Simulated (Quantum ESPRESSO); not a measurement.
# KBr: band edges, effective masses and transport

Aim: where do the bands of KBr have their extrema, how heavy are electrons and holes, and what Seebeck coefficient follows?

Program: Quantum ESPRESSO 7.5. Level of theory: DFT PBE, scalar-relativistic, plane waves, PseudoDojo norm-conserving pseudopotentials, table sr-pbe-0.4.1-standard. Results are calculated unless marked as measured.

### Step 1. The structure

Symmetry: Fm-3m, No. 225, cubic system. Conventional cell: a = 6.600 Å, b = 6.600 Å, c = 6.600 Å, α = 90.00°, β = 90.00°, γ = 90.00°. Nearest to K lie 6 Br at 3.30 Å. Nearest to Br lie 6 K at 3.30 Å. Farther neighbours and most contacts between anions are not listed.

### Step 2. A first look on a coarse mesh

A cheap first run: it tells metal from semiconductor and sets the mesh and the occupations of what follows.

The input, probe.in:

```
 &control
    calculation='scf',
    prefix='x',
    outdir='./tmp',
    pseudo_dir='./pseudo',
    tprnfor=.true.,
    tstress=.true.,
    verbosity='high',
 /
 &system
    ibrav=0,
    nat=2,
    ntyp=2,
    ecutwfc=74.0,
    occupations='smearing',
    smearing='gaussian',
    degauss=0.01,
 /
 &electrons
    conv_thr=1.0d-07,
    mixing_beta=0.7,
    electron_maxstep=100,
 /
ATOMIC_SPECIES
 K      39.0983  K.upf
 Br     79.9040  Br.upf
CELL_PARAMETERS angstrom
     0.000000000    3.300000000    3.300000000
     3.300000000    0.000000000    3.300000000
     3.300000000    3.300000000    0.000000000
ATOMIC_POSITIONS crystal
 K      0.000000000   0.000000000   0.000000000
 Br     0.500000000   0.500000000   0.500000000
K_POINTS automatic
 6 6 6 0 0 0
```

Launch:

```
OMP_NUM_THREADS=1 mpirun -n 4 pw.x -nk 4 -in probe.in > probe.out
```

Output:

```text
Program PWSCF v.7.5

     This program is part of the open-source Quantum ESPRESSO suite
     for quantum simulation of materials; please cite
         "P. Giannozzi et al., J. Phys.:Condens. Matter 21 395502 (2009);
         "P. Giannozzi et al., J. Phys.:Condens. Matter 29 465901 (2017);
         "P. Giannozzi et al., J. Chem. Phys. 152 154105 (2020);
     in publications or presentations arising from this work. More details at

     Message from routine setup:
     using ibrav=0 with symmetry is DISCOURAGED, use correct ibrav instead

     G-vector sticks info
     --------------------
     sticks:   dense  smooth     PW     G-vecs:    dense   smooth      PW
     Sum        1585    1585    451                41655    41655    6375

     Using Slab Decomposition

     bravais-lattice index     =            0
     lattice parameter (alat)  =       8.8192  a.u.
     unit-cell volume          =     485.0298 (a.u.)^3
     number of atoms/cell      =            2
     number of atomic types    =            2
     number of electrons       =        16.00
     number of Kohn-Sham states=           12
     kinetic-energy cutoff     =      74.0000  Ry
     charge density cutoff     =     296.0000  Ry
     scf convergence threshold =      1.0E-07
     mixing beta               =       0.7000
     number of iterations used =            8  plain     mixing
     Exchange-correlation= PBE
                           (   1   4   3   4   0   0   0)

     celldm(1)=   8.819172  celldm(2)=   0.000000  celldm(3)=   0.000000
     celldm(4)=   0.000000  celldm(5)=   0.000000  celldm(6)=   0.000000

     crystal axes: (cart. coord. in units of alat)
               a(1) = (   0.000000   0.707107   0.707107 )
               a(2) = (   0.707107   0.000000   0.707107 )
               a(3) = (   0.707107   0.707107   0.000000 )

     reciprocal axes: (cart. coord. in units 2 pi/alat)
               b(1) = ( -0.707107  0.707107  0.707107 )
               b(2) = (  0.707107 -0.707107  0.707107 )
               b(3) = (  0.707107  0.707107 -0.707107 )

     PseudoPot. # 1 for K  read from file:
     ./pseudo/K.upf
     Pseudo is Norm-conserving + core correction, Zval =  9.0
     Using radial grid of 2222 points,  6 beta functions with:
                l(1) =   0
                l(2) =   0
                l(3) =   1
                l(4) =   1
                l(5) =   2
                l(6) =   2

     PseudoPot. # 2 for Br read from file:
     ./pseudo/Br.upf
     Pseudo is Norm-conserving + core correction, Zval =  7.0
     Using radial grid of 1098 points,  6 beta functions with:
                l(1) =   0
                l(2) =   0
                l(3) =   1
                l(4) =   1
                l(5) =   2
                l(6) =   2

     atomic species   valence    mass     pseudopotential
     K                 9.00    39.09830     K ( 1.00)
     Br                7.00    79.90400     Br( 1.00)

     48 Sym. Ops., with inversion, found

                                    s                        frac. trans.

      isym =  1     identity

 cryst.   s( 1) = (     1          0          0      )
                  (     0          1          0      )
                  (     0          0          1      )

 cart.    s( 1) = (  1.0000000 -0.0000000  0.0000000 )
                  ( -0.0000000  1.0000000  0.0000000 )
                  ( -0.0000000  0.0000000  1.0000000 )

      isym =  2     180 deg rotation - cart. axis [0,0,1]

 cryst.   s( 2) = (     0          1         -1      )
                  (     1          0         -1      )
                  (     0          0         -1      )

 cart.    s( 2) = ( -1.0000000  0.0000000  0.0000000 )
                  (  0.0000000 -1.0000000  0.0000000 )
                  (  0.0000000 -0.0000000  1.0000000 )

      isym =  3     180 deg rotation - cart. axis [0,1,0]

 cryst.   s( 3) = (     0         -1          1      )
                  (     0         -1          0      )
                  (     1         -1          0      )

 cart.    s( 3) = ( -1.0000000 -0.0000000 -0.0000000 )
                  (  0.0000000  1.0000000 -0.0000000 )
                  (  0.0000000  0.0000000 -1.0000000 )

      isym =  4     180 deg rotation - cart. axis [1,0,0]

 cryst.   s( 4) = (    -1          0          0      )
                  (    -1          0          1      )
                  (    -1          1          0      )

 cart.    s( 4) = (  1.0000000  0.0000000 -0.0000000 )
                  ( -0.0000000 -1.0000000 -0.0000000 )
                  ( -0.0000000 -0.0000000 -1.0000000 )

      isym =  5     180 deg rotation - cart. axis [1,1,0]

 cryst.   s( 5) = (    -1          0          1      )
[...]
cart.    s( 5) = ( -0.0000000  1.0000000 -0.0000000 )
[...]
isym =  6     180 deg rotation - cart. axis [1,-1,0]

 cryst.   s( 6) = (     0         -1          0      )
[...]
cart.    s( 6) = (  0.0000000 -1.0000000 -0.0000000 )
[...]
isym =  7      90 deg rotation - cart. axis [0,0,-1]

 cryst.   s( 7) = (     0          1          0      )
[...]
cart.    s( 7) = (  0.0000000  1.0000000  0.0000000 )
[...]
isym =  8      90 deg rotation - cart. axis [0,0,1]

 cryst.   s( 8) = (     1          0         -1      )
[...]
cart.    s( 8) = ( -0.0000000 -1.0000000  0.0000000 )
[...]
isym =  9     180 deg rotation - cart. axis [1,0,1]

 cryst.   s( 9) = (    -1          1          0      )
[...]
cart.    s( 9) = (  0.0000000  0.0000000  1.0000000 )
[...]
isym = 10     180 deg rotation - cart. axis [-1,0,1]

 cryst.   s(10) = (     0          0         -1      )
[...]
cart.    s(10) = ( -0.0000000  0.0000000 -1.0000000 )
[...]
isym = 11      90 deg rotation - cart. axis [0,1,0]

 cryst.   s(11) = (     0          0          1      )
[...]
cart.    s(11) = ( -0.0000000 -0.0000000  1.0000000 )
[...]
isym = 12      90 deg rotation - cart. axis [0,-1,0]

 cryst.   s(12) = (     1         -1          0      )
[...]
cart.    s(12) = (  0.0000000 -0.0000000 -1.0000000 )
[...]
isym = 13     180 deg rotation - cart. axis [0,1,1]

 cryst.   s(13) = (     1          0          0      )
[...]
cart.    s(13) = ( -1.0000000  0.0000000 -0.0000000 )
[...]
7.7072   9.3511  11.1916  11.1921

     occupation numbers
     1.0000   1.0000   1.0000   1.0000   1.0000   1.0000   1.0000   1.0000
     0.0000   0.0000   0.0000   0.0000

          k = 0.2357 0.0000-0.0000 (  5189 PWs)   bands (ev):

   -26.6615 -11.2229 -10.1490 -10.1490 -10.0657   0.6642   1.0307   1.0307
     6.3487   8.1008   9.4020   9.4021

     occupation numbers
     1.0000   1.0000   1.0000   1.0000   1.0000   1.0000   1.0000   1.0000
     0.0000   0.0000   0.0000   0.0000

          k = 0.3536 0.1179-0.1179 (  5204 PWs)   bands (ev):

   -26.6592 -11.2596 -10.1548 -10.1532 -10.0120   0.3223   0.8622   0.9114
     7.2904   8.0062  10.0922  10.1288

     occupation numbers
     1.0000   1.0000   1.0000   1.0000   1.0000   1.0000   1.0000   1.0000
     0.0000   0.0000   0.0000   0.0000

          k =-0.2357-0.4714 0.4714 (  5205 PWs)   bands (ev):

   -26.6573 -11.2970 -10.1626 -10.1533  -9.9559   0.0950   0.7021   0.7959
     7.8888   8.9254  10.3873  10.6689

     occupation numbers
     1.0000   1.0000   1.0000   1.0000   1.0000   1.0000   1.0000   1.0000
     0.0000   0.0000   0.0000   0.0000

          k =-0.1179-0.3536 0.3536 (  5206 PWs)   bands (ev):

   -26.6578 -11.3010 -10.1691 -10.1458  -9.9488   0.1299   0.7396   0.7931
     7.8780   8.8420  10.1530  10.1736

     occupation numbers
     1.0000   1.0000   1.0000   1.0000   1.0000   1.0000   1.0000   1.0000
     0.0000   0.0000   0.0000   0.0000

          k = 0.0000-0.2357 0.2357 (  5216 PWs)   bands (ev):

[...]
occupation numbers
[...]
k = 0.4714 0.0000-0.0000 (  5193 PWs)   bands (ev):

[...]
occupation numbers
[...]
k =-0.1179-0.5893 0.5893 (  5235 PWs)   bands (ev):

[...]
occupation numbers
[...]
k =-0.0000-0.4714 0.4714 (  5210 PWs)   bands (ev):

[...]
occupation numbers
[...]
k =-0.7071 0.0000 0.0000 (  5218 PWs)   bands (ev):

   -26.6561 -11.0797 -10.2304 -10.1760 -10.1760   0.3054   0.8323   0.8323
     6.9864   8.3192  10.6214  10.7712

     occupation numbers
     1.0000   1.0000   1.0000   1.0000   1.0000   1.0000   1.0000   1.0000
     0.0000   0.0000   0.0000   0.0000

          k =-0.2357-0.4714 0.7071 (  5227 PWs)   bands (ev):

   -26.6574 -11.2388 -10.1793 -10.1613 -10.0167   0.2535   0.7433   0.7737
     7.9604   8.1822   9.9843  10.8796

     occupation numbers
     1.0000   1.0000   1.0000   1.0000   1.0000   1.0000   1.0000   1.0000
     0.0000   0.0000   0.0000   0.0000

          k =-0.1179-0.3536 0.5893 (  5220 PWs)   bands (ev):

   -26.6565 -11.2268 -10.1889 -10.1757 -10.0130   0.2916   0.5900   0.7212
     8.3259   8.7056   9.6734  10.2673

     occupation numbers
     1.0000   1.0000   1.0000   1.0000   1.0000   1.0000   1.0000   1.0000
     0.0000   0.0000   0.0000   0.0000

          k =-0.7071 0.2357 0.0000 (  5214 PWs)   bands (ev):

   -26.6561 -11.1541 -10.2167 -10.1895 -10.0752   0.4109   0.6415   0.6697
     7.7157   9.0427   9.4113  10.3471

     occupation numbers
     1.0000   1.0000   1.0000   1.0000   1.0000   1.0000   1.0000   1.0000
     0.0000   0.0000   0.0000   0.0000

     the Fermi energy is     2.4086 ev

!    total energy              =     -91.83627243 Ry
     estimated scf accuracy    <       0.00000010 Ry
     smearing contrib. (-TS)   =      -0.00000000 Ry
     internal energy E=F+TS    =     -91.83627243 Ry

     The total energy is F=E-TS. E is the sum of the following terms:
     one-electron contribution =     -29.06554281 Ry
     hartree contribution      =      19.28305238 Ry
     xc contribution           =     -23.25590684 Ry
     ewald contribution        =     -58.79787517 Ry

     convergence has been achieved in   6 iterations

     Forces acting on atoms (cartesian axes, Ry/au):

     atom    1 type  1   force =     0.00000000    0.00000000   -0.00000000
     atom    2 type  2   force =     0.00000000    0.00000000    0.00000000
     The non-local contrib.  to forces
     atom    1 type  1   force =    -0.00000000    0.00000000   -0.00000000
     atom    2 type  2   force =    -0.00000000    0.00000000   -0.00000000
     The ionic contribution  to forces
     atom    1 type  1   force =     0.00000000    0.00000000    0.00000000
     atom    2 type  2   force =     0.00000000   -0.00000000    0.00000000
     The local contribution  to forces
     atom    1 type  1   force =     0.00000000    0.00000000    0.00000000
     atom    2 type  2   force =    -0.00000000   -0.00000000   -0.00000000
     The core correction contribution to forces
     atom    1 type  1   force =    -0.00000000    0.00000000   -0.00000000
     atom    2 type  2   force =    -0.00000000    0.00000000   -0.00000000
     The Hubbard contrib.    to forces
     atom    1 type  1   force =     0.00000000    0.00000000    0.00000000
     atom    2 type  2   force =     0.00000000    0.00000000    0.00000000
     The SCF correction term to forces
     atom    1 type  1   force =     0.00000000    0.00000000    0.00000000
     atom    2 type  2   force =     0.00000000   -0.00000000   -0.00000000

     Total force =     0.000000     Total SCF correction =     0.000000

     Computing stress (Cartesian axis) and pressure

          total   stress  (Ry/bohr**3)                   (kbar)     P=        7.05
   0.00004792   0.00000000   0.00000000            7.05        0.00        0.00
   0.00000000   0.00004792   0.00000000            0.00        7.05        0.00
   0.00000000   0.00000000   0.00004792            0.00        0.00        7.05

     kinetic stress (kbar)   5948.92      0.00      0.00
                                0.00   5948.92      0.00
                                0.00      0.00   5948.92

     local   stress (kbar)  -5391.43     -0.00     -0.00
                               -0.00  -5391.43      0.00
                               -0.00      0.00  -5391.43

     nonloc. stress (kbar)   5240.27      0.00     -0.00
                                0.00   5240.27     -0.00
                               -0.00     -0.00   5240.27

     hartree stress (kbar)   1949.46      0.00      0.00
                                0.00   1949.46      0.00
                                0.00      0.00   1949.46

     exc-cor stress (kbar)   1121.47      0.00     -0.00
                                0.00   1121.47     -0.00
                               -0.00     -0.00   1121.47

     corecor stress (kbar)  -2917.35      0.00     -0.00
                                0.00  -2917.35      0.00
                               -0.00      0.00  -2917.35

     ewald   stress (kbar)  -5944.29      0.00      0.00
                                0.00  -5944.29      0.00
                                0.00      0.00  -5944.29

     hubbard stress (kbar)      0.00      0.00      0.00
                                0.00      0.00      0.00
                                0.00      0.00      0.00

     DFT-D   stress (kbar)      0.00      0.00      0.00
[...]
XDM     stress (kbar)      0.00      0.00      0.00
[...]
dft-nl  stress (kbar)      0.00      0.00      0.00
                                0.00      0.00      0.00
                                0.00      0.00      0.00

     TS-vdW  stress (kbar)      0.00      0.00      0.00
                                0.00      0.00      0.00
                                0.00      0.00      0.00

     MDB     stress (kbar)      0.00      0.00      0.00
                                0.00      0.00      0.00
                                0.00      0.00      0.00

     3D-RISM stress (kbar)      0.00      0.00      0.00
                                0.00      0.00      0.00
                                0.00      0.00      0.00

     Writing all to output data dir ./tmp/x.save/ :
     XML data file, charge density, pseudopotentials, collected wavefunctions

   JOB DONE.
```

The job ended after 5.9 s (4 MPI ranks of Arm Neoverse V1, shared host; peak memory 0.08 GiB; 23 s of CPU time).

Numbers from this step:

```
free energy                  : -1249.4961 eV
energy per atom              : -624.7481 eV
volume per atom              : 35.94 Å³
pressure                     : 0.705 GPa
gap on the ground-state mesh : 4.435 eV
```

The cell starts near rest (0.7 GPa), and the mesh shows a gap of 4.44 eV.

[end of part 1 of 4]

[Launcher and loader lines and one remark on files are left out of these logs.]

[Logs are printed without paths, hosts, clocks, repeated set-up lines and the standing remarks that a program may print on its own settings, such as how far it seeks lower states.]

[Hosts, paths, dates, database ids (printed as entryN), source tags and the programs' standing remarks are cut or masked in the printed files.]
